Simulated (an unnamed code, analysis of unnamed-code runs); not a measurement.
# Charge state 0 of V_F in ScOF (P2_1/c)

How does the lattice of ScOF (P2_1/c) respond to V_F at charge 0, and which states lie at the filling edge? The model is a cell of 48 host atoms with 1 F taken out.

Method: plane-wave PAW DFT, PBEsol; relaxation and single points of a defect supercell, in the unnamed code.

### 1. Starting point

The cell holds 47 atoms: 16 Sc, 16 O and 15 F. Cell: a = 9.451 Å, b = 8.407 Å, c = 9.451 Å, α = 109.8°, β = 114.3°, γ = 108.8°. It derives from ScOF (space group P2_1/c). Nearest the centre at fractional (0.493, 0.801, 0.635): Sc11 at 2.12 Å, Sc14 at 2.19 Å, Sc1 at 2.26 Å, O21 at 2.54 Å, F43 at 2.56 Å, F46 at 2.72 Å, F45 at 2.72 Å, F37 at 2.76 Å.

Known beforehand: the electronic dielectric constant, principal values (3.32, 3.97, 4.06), and the static one, principal values (9.11, 14.46, 15.47), from a response run on this crystal (DFPT, PBEsol) at that run's own cell.

The cell's shortest repeat is 8.4 Å.

Spin is on, and the cell's moment is fixed at 1 μB.

### 2. Relaxation, PBEsol

Each atom starts 0.08 Å or so off its site in a random direction. Forces are taken at the zone centre alone. The electron count is odd, so at least one spin is unpaired; this run locks the moment at 1 μB.

q0_M1.relax_smeared/input.yaml reads:

```yaml
crystal:
  lattice:
    - [-6.0530124, 5.12448978, 5.14087464]
    - [4.25451339, -5.12448978, 5.1297129]
    - [6.0530124, 5.12448978, -5.14087464]
  atoms:
    - { symbol: Sc, position: [0.38002762, 0.48988169, 0.58187465] }
    - { symbol: Sc, position: [0.38002762, 0.98988169, 0.08187465] }
    - { symbol: Sc, position: [0.88002762, 0.48988169, 0.08187465] }
    - { symbol: Sc, position: [0.88002762, 0.98988169, 0.58187465] }
    - { symbol: Sc, position: [0.09199296, 0.26011831, 0.14014593] }
    - { symbol: Sc, position: [0.09199296, 0.76011831, 0.64014593] }
    - { symbol: Sc, position: [0.59199296, 0.26011831, 0.64014593] }
    - { symbol: Sc, position: [0.59199296, 0.76011831, 0.14014593] }
    - { symbol: Sc, position: [0.11997238, 0.01011831, 0.41812535] }
    - { symbol: Sc, position: [0.11997238, 0.51011831, 0.91812535] }
    - { symbol: Sc, position: [0.61997238, 0.01011831, 0.91812535] }
    - { symbol: Sc, position: [0.61997238, 0.51011831, 0.41812535] }
    - { symbol: Sc, position: [0.40800704, 0.23988169, 0.85985407] }
    - { symbol: Sc, position: [0.40800704, 0.73988169, 0.35985407] }
    - { symbol: Sc, position: [0.90800704, 0.23988169, 0.35985407] }
    - { symbol: Sc, position: [0.90800704, 0.73988169, 0.85985407] }
    - { symbol: O, position: [0.37907509, 0.27782221, 0.64495376] }
    - { symbol: O, position: [0.37907509, 0.77782221, 0.14495376] }
    - { symbol: O, position: [0.87907509, 0.27782221, 0.14495376] }
    - { symbol: O, position: [0.87907509, 0.77782221, 0.64495376] }
    - { symbol: O, position: [0.36713155, 0.47217779, 0.35125288] }
    - { symbol: O, position: [0.36713155, 0.97217779, 0.85125288] }
    - { symbol: O, position: [0.86713155, 0.47217779, 0.85125288] }
    - { symbol: O, position: [0.86713155, 0.97217779, 0.35125288] }
    - { symbol: O, position: [0.12092491, 0.22217779, 0.35504624] }
    - { symbol: O, position: [0.12092491, 0.72217779, 0.85504624] }
    - { symbol: O, position: [0.62092491, 0.22217779, 0.85504624] }
    - { symbol: O, position: [0.62092491, 0.72217779, 0.35504624] }
    - { symbol: O, position: [0.13286845, 0.02782221, 0.64874712] }
    - { symbol: O, position: [0.13286845, 0.52782221, 0.14874712] }
    - { symbol: O, position: [0.63286845, 0.02782221, 0.14874712] }
    - { symbol: O, position: [0.63286845, 0.52782221, 0.64874712] }
    - { symbol: F, position: [0.49316105, 0.30089664, 0.13499776] }
    - { symbol: F, position: [0.49316105, 0.80089664, 0.63499776] }
    - { symbol: F, position: [0.99316105, 0.30089664, 0.63499776] }
    - { symbol: F, position: [0.99316105, 0.80089664, 0.13499776] }
    - { symbol: F, position: [0.33410112, 0.44910336, 0.94226441] }
    - { symbol: F, position: [0.33410112, 0.94910336, 0.44226441] }
    - { symbol: F, position: [0.83410112, 0.44910336, 0.44226441] }
    - { symbol: F, position: [0.83410112, 0.94910336, 0.94226441] }
    - { symbol: F, position: [0.00683895, 0.19910336, 0.86500224] }
    - { symbol: F, position: [0.00683895, 0.69910336, 0.36500224] }
    - { symbol: F, position: [0.50683895, 0.19910336, 0.36500224] }
    - { symbol: F, position: [0.50683895, 0.69910336, 0.86500224] }
    - { symbol: F, position: [0.16589888, 0.05089664, 0.05773559] }
    - { symbol: F, position: [0.16589888, 0.55089664, 0.55773559] }
    - { symbol: F, position: [0.66589888, 0.05089664, 0.55773559] }
    - { symbol: F, position: [0.66589888, 0.55089664, 0.05773559] }
  supercell: [1, 1, 1]
  defects: [{ vacancy: 33 }]
basis:
  ecutwfc: 420
  xc_grid: 2
hamiltonian:
  xc: pbesol
kpoints:
  mp_grid: { grid: [1, 1, 1] }
magnetization:
  spin_polarized: true
  initial_magnetization: 1
  spin_locking: { lock_magnetization: hard }
scf:
  occupations: { method: fermi_dirac, width: 0.01 }
  max_iter: 60
output:
  forces: true
  charged_corrections:
    epsilon: [[3.33, 0.0, -0.09], [0.0, 4.06, 0.0], [-0.09, 0.0, 3.96]]
    static_epsilon: [[9.23, 0.0, -0.78], [0.0, 15.47, 0.0], [-0.78, 0.0, 14.34]]
relax:
  f_tol: 0.01
  max_steps: 80
  random_displacement: { amplitude: 0.08, seed: 7 }
checkpoint:
  write: "../q0_M1.relax_smeared.run"
  compress: false
  write_wavefunctions: true
  write_every: 100000
```

Run with:

```
> dft run input.yaml --threads 4 --pin off --max-ram 7536MiB --backend cpu --events-out ev --progress --plain --runs-dir out
```

Numbers of over 12 decimals in the logs are rounded to 6 here.

What it wrote:

```text
[... repeated set-up lines and file paths are left out, and long positions are rounded to six places ...]
Engine: dft, x86_64-unknown-linux-gnu
Pseudopotentials: kind: paw
Pseudopotential: Sc, paw, valence charge 11, recommended cutoff 420 eV (normal), Sc.paw
Pseudopotential: O, paw, valence charge 6, recommended cutoff 420 eV (normal), O.paw
Pseudopotential: F, paw, valence charge 7, recommended cutoff 420 eV (normal), F.paw
Functional definition: PBEsol
  exchange = pbesol_x
  correlation = pbesol_c
Crystal: 47 atoms, lattice volume = 542.398 Å³
Basis set: ecut = 420 eV, 10587 PW (Γ), exchange–correlation on 128×120×128 points (8 copies of the dense FFT grid, shifted against one another)
Bands: 236, of which v1, the nominal top of the filled ones, is band 189 counted from 1 (188 counted from 0)
Symmetry: 1 space group operations
k-points: 1
Non-local potential: Sc, projectors of the file, l = 0: 3, l = 1: 2, l = 2: 3, l = 3: 1
Non-local potential: O, projectors of the file, l = 0: 2, l = 1: 2, l = 2: 1
Non-local potential: F, projectors of the file, l = 0: 2, l = 1: 2, l = 2: 1
PAW form: soft (Blöchl's): semilocal exchange-correlation on the pseudo side does not see the compensation charge
PAW frozen core: Sc, regenerated for the run's functional, and the local potential with it (the file was generated under x = pbe(κ = 0.804, μ = 0.219515), c = pbe(β = 0.066725))
PAW frozen core: O, regenerated for the run's functional, and the local potential with it (the file was generated under x = pbe(κ = 0.804, μ = 0.219515), c = pbe(β = 0.066725))
PAW frozen core: F, regenerated for the run's functional, and the local potential with it (the file was generated under x = pbe(κ = 0.804, μ = 0.219515), c = pbe(β = 0.066725))
PAW one-centre angular grid: Sc, 590 points (default); XC on 64 Gauss nodes
PAW one-centre angular grid: O, 110 points (default); XC on 64 Gauss nodes
PAW one-centre angular grid: F, 110 points (default); XC on 64 Gauss nodes
Initial density: superposition of atomic densities (chi_scale 0.1, normalization cell, long waves kept (reshape's long-wave potential 0.34 eV rms))
Starting moments: Σ|m| = 1 μB on 47 of 47 sites
Initial wavefunctions: pseudopotential atomic-orbital guess
Functional: x = pbesol(κ = 0.804, μ = 0.123457), c = pbesol(β = 0.046)
SCF iter   1: F=—  HF=-54814.376917 eV  |F-HF|=—  |Δ(HF+E_count)|=         —  Δρ=1.21e-1 (↑1.21e-1 ↓1.19e-1)  dr2=3.95e2  dr2_m=9.94e-2  M=1.000 μB ∫|m|=1.066 μB  β_m=0.30  ethr=3.10e-3  ⟨swp⟩=6.0  Hψ=1756  notcnv=0  defer=48
preconditioner: auto → Resta (q_TF=auto, 2.568 Å⁻¹)  ε∞=6.7  [insulator: Δε(μ)=0.155 eV  Ē_g=10.569 eV  σ=0.010 eV  W_gap=1.00  n_scr=154 (ndim 8)  ℏωp=25.2 eV  f_vac=0.000  D(μ)=0.09/eV (n_scr^D=0)  ε∞_Penn≈6.7]
spin=Collinear: Resta preconditioning applied to the charge; magnetization (m = ρ↑ − ρ↓) channel mixes plain (no charge-response kernel on spin).
SCF iter   2: F=—  HF=-54822.585560 eV  |F-HF|=—  |Δ(HF+E_count)|=    8.21e0  Δρ=3.00e-2 (↑3.00e-2 ↓2.95e-2)  dr2=5.81e1  dr2_m=3.49e-2  M=1.000 μB ∫|m|=1.035 μB  β_m=0.35  ethr=3.10e-3  ⟨swp⟩=4.0  Hψ=1051  notcnv=0  defer=86
SCF iter   3: F=—  HF=-54841.066297 eV  |F-HF|=—  |Δ(HF+E_count)|=    1.85e1  Δρ=1.91e-2 (↑1.86e-2 ↓1.91e-2)  dr2=2.13e1  dr2_m=1.53e-2  M=1.000 μB ∫|m|=1.037 μB  β_m=0.63  ethr=3.10e-3  ⟨swp⟩=3.5  Hψ=753  notcnv=0  defer=84
SCF iter   4: F=—  HF=-54853.799607 eV  |F-HF|=—  |Δ(HF+E_count)|=    1.27e1  Δρ=9.59e-3 (↑9.59e-3 ↓9.54e-3)  dr2=1.95e0  dr2_m=2.35e-3  M=1.000 μB ∫|m|=1.046 μB  β_m=0.65  ethr=3.10e-3  ⟨swp⟩=3.0  Hψ=811  notcnv=0  defer=84
SCF iter   5: F=—  HF=-54854.046458 eV  |F-HF|=—  |Δ(HF+E_count)|=   2.47e-1  Δρ=3.77e-3 (↑3.67e-3 ↓3.77e-3)  dr2=2.84e-1  dr2_m=8.08e-4  M=1.000 μB ∫|m|=1.043 μB  β_m=0.72  ethr=5.16e-4  ⟨swp⟩=4.0  Hψ=799  notcnv=0  defer=84
SCF iter   6: F=—  HF=-54854.374164 eV  |F-HF|=—  |Δ(HF+E_count)|=         —  Δρ=1.50e-3 (↑1.49e-3 ↓1.50e-3)  dr2=4.81e-2  dr2_m=8.14e-5  M=1.000 μB ∫|m|=1.035 μB  β_m=0.72  ethr=7.54e-5  ⟨swp⟩=4.5  Hψ=845  notcnv=0  defer=84
Mixer restart at iter 6: flushing history
SCF iter   7: F=—  HF=-54854.420705 eV  |F-HF|=—  |Δ(HF+E_count)|=   4.65e-2  Δρ=7.74e-4 (↑7.72e-4 ↓7.74e-4)  dr2=1.73e-2  dr2_m=1.49e-5  M=1.000 μB ∫|m|=1.034 μB  β_m=0.86  ethr=1.28e-5  ⟨swp⟩=3.0  Hψ=717  notcnv=0  defer=84
SCF iter   8: F=—  HF=-54854.428589 eV  |F-HF|=—  |Δ(HF+E_count)|=   7.88e-3  Δρ=6.36e-4 (↑6.36e-4 ↓6.31e-4)  dr2=7.22e-3  dr2_m=8.07e-7  M=1.000 μB ∫|m|=1.033 μB  β_m=0.80  ethr=4.59e-6  ⟨swp⟩=3.0  Hψ=739  notcnv=0  defer=84
SCF iter   9: F=—  HF=-54854.429967 eV  |F-HF|=—  |Δ(HF+E_count)|=   1.38e-3  Δρ=1.32e-4 (↑1.32e-4 ↓1.30e-4)  dr2=5.32e-4  dr2_m=1.03e-6  M=1.000 μB ∫|m|=1.033 μB  β_m=0.90  ethr=1.91e-6  ⟨swp⟩=2.0  Hψ=732  notcnv=0  defer=84
SCF iter  10: F=—  HF=-54854.430286 eV  |F-HF|=—  |Δ(HF+E_count)|=   3.19e-4  Δρ=3.91e-5 (↑3.91e-5 ↓3.91e-5)  dr2=3.95e-5  dr2_m=5.36e-8  M=1.000 μB ∫|m|=1.033 μB  β_m=0.94  ethr=1.41e-7  ⟨swp⟩=2.0  Hψ=702  notcnv=0  defer=84
SCF iter  11: F=—  HF=-54854.430289 eV  |F-HF|=—  |Δ(HF+E_count)|=   2.95e-6  Δρ=3.19e-5 (↑3.19e-5 ↓3.11e-5)  dr2=1.42e-5  dr2_m=3.93e-8  M=1.000 μB ∫|m|=1.033 μB  β_m=0.82  ethr=1.05e-8  ⟨swp⟩=2.0  Hψ=721  notcnv=0  defer=84
SCF iter  12: F=—  HF=-54854.430296 eV  |F-HF|=—  |Δ(HF+E_count)|=   6.97e-6  Δρ=5.67e-6 (↑5.67e-6 ↓5.05e-6)  dr2=6.46e-7  dr2_m=9.48e-9  M=1.000 μB ∫|m|=1.033 μB  β_m=0.91  ethr=3.77e-9  ⟨swp⟩=2.0  Hψ=721  notcnv=0  defer=84
SCF iter  13: F=-54854.430296 eV  HF=-54854.430296 eV  |F-HF|=1.09e-8  |Δ(HF+E_count)|=   3.78e-7  Δρ=2.36e-6 (↑2.36e-6 ↓2.35e-6)  dr2=1.13e-7  dr2_m=5.87e-10  M=1.000 μB ∫|m|=1.033 μB  ethr=1.71e-10  ⟨swp⟩=1.0  Hψ=1249  notcnv=0
SCF 1 converged in 13 iterations: F = -54854.430296 eV  dr2 = 1.13e-7
  greatest PAW one-centre occupation: 0.998 electrons in one spin orbital (limit 2), on the Sc atom at site 15 (counted from 0), in its partial waves of l = 0
relax step   1: F+E_penalty+E_count = -54854.43029619 eV  Δ(F+E_penalty+E_count) = +0.000e0 eV  max|allowed force component| = 1.955e0 eV/Å  Δτ_max = 0.0000 Å  (13 SCF iters, dr2 threshold 2.50e-6 eV, accepted)
[... the SCF cycles and remarks between the steps are left out from here to the last step ...]
relax step   2: F+E_penalty+E_count = -54855.82048737 eV  Δ(F+E_penalty+E_count) = -1.390e0 eV  max|allowed force component| = 8.995e-1 eV/Å  Δτ_max = 0.1246 Å  (7 SCF iters, dr2 threshold 1.00e-4 eV, accepted)
relax step   3: F+E_penalty+E_count = -54856.23805358 eV  Δ(F+E_penalty+E_count) = -4.176e-1 eV  max|allowed force component| = 7.762e-2 eV/Å  Δτ_max = 0.0982 Å  (6 SCF iters, dr2 threshold 5.06e-5 eV, accepted)
relax step   4: F+E_penalty+E_count = -54856.24469038 eV  Δ(F+E_penalty+E_count) = -6.637e-3 eV  max|allowed force component| = 4.168e-2 eV/Å  Δτ_max = 0.0252 Å  (8 SCF iters, dr2 threshold 3.77e-7 eV, accepted)
relax step   5: F+E_penalty+E_count = -54856.24576235 eV  Δ(F+E_penalty+E_count) = -1.072e-3 eV  max|allowed force component| = 1.216e-2 eV/Å  Δτ_max = 0.0159 Å  (7 SCF iters, dr2 threshold 1.09e-7 eV, accepted)
SCF iter   1: F=—  HF=-54856.246189 eV  |F-HF|=—  |Δ(HF+E_count)|=         —  Δρ=6.83e-5 (↑6.83e-5 ↓6.51e-5)  dr2=6.39e-5  dr2_m=4.43e-7  M=1.000 μB ∫|m|=1.036 μB  β_m=0.65  ethr=1.62e-7  ⟨swp⟩=4.0  Hψ=1026  notcnv=0  defer=82
SCF iter   2: F=—  HF=-54856.245810 eV  |F-HF|=—  |Δ(HF+E_count)|=   3.79e-4  Δρ=2.36e-5 (↑2.36e-5 ↓2.26e-5)  dr2=7.88e-6  dr2_m=6.99e-8  M=1.000 μB ∫|m|=1.036 μB  β_m=0.60  ethr=1.70e-8  ⟨swp⟩=2.0  Hψ=731  notcnv=0  defer=82
SCF iter   3: F=—  HF=-54856.245809 eV  |F-HF|=—  |Δ(HF+E_count)|=   6.69e-7  Δρ=7.04e-6 (↑7.04e-6 ↓7.00e-6)  dr2=9.09e-7  dr2_m=4.77e-9  M=1.000 μB ∫|m|=1.036 μB  β_m=0.63  ethr=2.09e-9  ⟨swp⟩=2.0  Hψ=689  notcnv=0  defer=82
SCF iter   4: F=—  HF=-54856.245809 eV  |F-HF|=—  |Δ(HF+E_count)|=   2.58e-8  Δρ=2.84e-6 (↑2.84e-6 ↓2.76e-6)  dr2=1.33e-7  dr2_m=5.14e-10  M=1.000 μB ∫|m|=1.036 μB  β_m=0.72  ethr=2.41e-10  ⟨swp⟩=2.0  Hψ=690  notcnv=0  defer=82
SCF iter   5: F=-54856.245809 eV  HF=-54856.245809 eV  |F-HF|=1.07e-8  |Δ(HF+E_count)|=   5.95e-8  Δρ=9.05e-7 (↑9.05e-7 ↓7.52e-7)  dr2=2.04e-8  dr2_m=3.25e-10  M=1.000 μB ∫|m|=1.036 μB  ethr=2.65e-11  ⟨swp⟩=2.0  Hψ=1521  notcnv=0
SCF 6 converged in 5 iterations: F = -54856.245809 eV  dr2 = 2.04e-8
relax step   6: F+E_penalty+E_count = -54856.24580939 eV  Δ(F+E_penalty+E_count) = -4.704e-5 eV  max|allowed force component| = 1.470e-3 eV/Å  Δτ_max = 0.0026 Å  (5 SCF iters, accepted)
NSCF: frozen V_eff on 1 k-points
the band table was solved once a step of the walk had ended and its energy, with any forces and stress, was formed, with the checks that follow a solve (1938 applications of the Hamiltonian). They found nothing against the state; [...]
SCF converged after 5 iterations
Magnetization: 1.0000 μB (189.0000 up, 188.0000 down)
Absolute magnetization: 1.0380 μB (∫|ρ↑−ρ↓|, with the PAW one-centre terms)
Spin contamination: 0.0012 ħ² per cell (⟨S²⟩ above its minimum at these occupations)
Per-site moments (μB) at R_I (Å): [(0.066823, 0.848996), (0.00226479, 0.847967), (0.000803044, 0.849843), [... 44 left out ...]
Free energy (F): -54856.245809 eV
Harris-Foulkes:  -54856.245809 eV  (|F-HF|=1.07e-8)
Internal energy: -54856.245809 eV  (E = F + TS)
E sigma→0 (E₀):  -54856.245809 eV
Fermi energy:    11.251043 (↑ 11.352695, ↓ 9.524297) eV
--- Per-component energies (eV) ---
  E_band       = -2856.095153
  E_kinetic    = 10129.125862
  E_local      = -26320.847947  (includes V_loc(G=0)·N_el)
  E_nonlocal   = 3149.431540
  E_hartree    = 9346.520641
  E_xc         = -4038.385496
  E_vxc        = -5127.278822  (∫ρ·V_xc dr)
  E_paw        = -20234.803268  (= ΣΔE_a)
  E_vpaw       = -3379.638146  (= ΣTr[D̂ρ^β])
  E_aug_tail   = 0.070515  (compensation charges beyond the density's cutoff)
  E_ewald      = -26890.623303
  E_core_change = 3.265647  (= ΣΔE_core)
  E_smearing   = -0.000000  (= −TS)
  E_closure    = -0.000000  (closes the sum)
  Σ components = -54856.245809   (vs F -54856.245809, Δ=0.00e0)
--- Forces (eV/Å), atoms counted from 1 ---
  atom   1  Sc     0.00069901    -0.00094035     0.00026293
  atom   2  Sc    -0.00016894     0.00027932    -0.00144456
  [... 8 atoms left out ...]
  atom  11  Sc    -0.00084156     0.00036177    -0.00066313
  [... 2 atoms left out ...]
  atom  14  Sc     0.00147026    -0.00018084    -0.00032348
  [... 6 atoms left out ...]
  atom  21  O      0.00116561    -0.00002497     0.00052372
  [... 5 atoms left out ...]
  atom  27  O      0.00000073     0.00087465     0.00049084
  [... 9 atoms left out ...]
  atom  37  F      0.00022710    -0.00011289     0.00011359
  [... 1 atom left out ...]
  atom  39  F      0.00051530    -0.00015120     0.00049507
  [... 3 atoms left out ...]
  atom  43  F     -0.00035307    -0.00018871     0.00027322
  [... 1 atom left out ...]
  atom  45  F      0.00010443     0.00009420     0.00049690
  atom  46  F     -0.00009087     0.00009558    -0.00040436
  [... 1 atom left out ...]
  max |Σ_I F_I| component: 1.13e-5 eV/Å
--- Band table (eV) ---
  k-point 0 ↑: bands = ["-39.6602", "-39.6498", "-39.6365", "-39.6250", [... 228 left out ...] "13.7205", "13.7575", "13.8713", "13.8797"]
  k-point 0 ↓: bands = ["-39.6560", "-39.6452", "-39.6336", "-39.6228", [... 228 left out ...] "13.7437", "13.8042", "13.9246", "13.9436"]
--- Relaxed structure (6 steps of the walk, 6 accepted, 0 SCFs on fresh bases) ---
  F+E_penalty+E_count = -54856.24580939 eV   max|allowed force component| = 1.470e-3 eV/Å
  atoms:
    - { symbol: Sc, position: [0.377243, 0.487221, 0.582958] }
    - { symbol: Sc, position: [0.378364, 0.990694, 0.080935] }
    [... 8 atoms left out ...]
    - { symbol: Sc, position: [0.619807, 0.011244, 0.919906] }
    [... 2 atoms left out ...]
    - { symbol: Sc, position: [0.405238, 0.739448, 0.355240] }
    [... 6 atoms left out ...]
    - { symbol: O, position: [0.367255, 0.482599, 0.359135] }
    [... 5 atoms left out ...]
    - { symbol: O, position: [0.619849, 0.220469, 0.854056] }
    [... 9 atoms left out ...]
    - { symbol: F, position: [0.331056, 0.946808, 0.438876] }
    [... 1 atom left out ...]
    - { symbol: F, position: [0.831760, 0.950717, 0.938020] }
    [... 3 atoms left out ...]
    - { symbol: F, position: [0.507843, 0.704211, 0.862694] }
    [... 1 atom left out ...]
    - { symbol: F, position: [0.165628, 0.550424, 0.558986] }
    - { symbol: F, position: [0.662771, 0.046883, 0.559337] }
    [... 1 atom left out ...]
```

Elapsed: 38 s, on 4 threads of Intel Xeon Platinum 8488C (Sapphire Rapids), shared host; peak memory 1.2 GiB.

The steps of the relaxation:

```
step  energy less that of the first step (eV)  largest force component (eV/Å)
   1                                   0.0000                          1.9554
   2                                  -1.3902                          0.8995
   3                                  -1.8078                          0.0776
   4                                  -1.8144                          0.0417
   5                                  -1.8155                          0.0122
   6                                  -1.8155                          0.0015
```

The atoms that moved most (Å, from the sites as typed, ahead of the random displacement, the mean shift of all atoms taken out):

```
atom      dx      dy      dz  length
 O21   0.086   0.000   0.020   0.088
 F43  -0.004  -0.021   0.049   0.054
 F36  -0.022  -0.030   0.033   0.050
 F46   0.006   0.025  -0.039   0.047
 F33   0.028  -0.024  -0.025   0.045
 F39  -0.010  -0.030   0.024   0.040
 F40  -0.016   0.024   0.024   0.038
 F44   0.022   0.020  -0.016   0.034
```

The largest force component ends at 0.0015 eV/Å, within the tolerance of 0.01 eV/Å. The energy fell by 1.82 eV, counted from the randomly displaced start.

The atoms nearest to the centre after the run:

```
atom  distance (Å)
Sc11         2.137
Sc14         2.222
 Sc1         2.283
 O21         2.458
 F43         2.514
 F46         2.676
 F39         2.727
 F45         2.733
 F37         2.775
```

(Part 1 of 2 ends here.)

[Logs are printed without paths, hosts, clocks, repeated set-up lines and the standing remarks that a program may print on its own settings, such as how far it seeks lower states.]

[Hosts, paths, dates, database ids (printed as entryN), source tags and the programs' standing remarks are cut or masked in the printed files.]

[A defect's name tells the site on which it was built; relaxed atoms can leave that site.]

[For some hosts the program warned that the k-mesh of the response run may be too coarse for force constants and the static dielectric constant; such warnings are not shown here.]
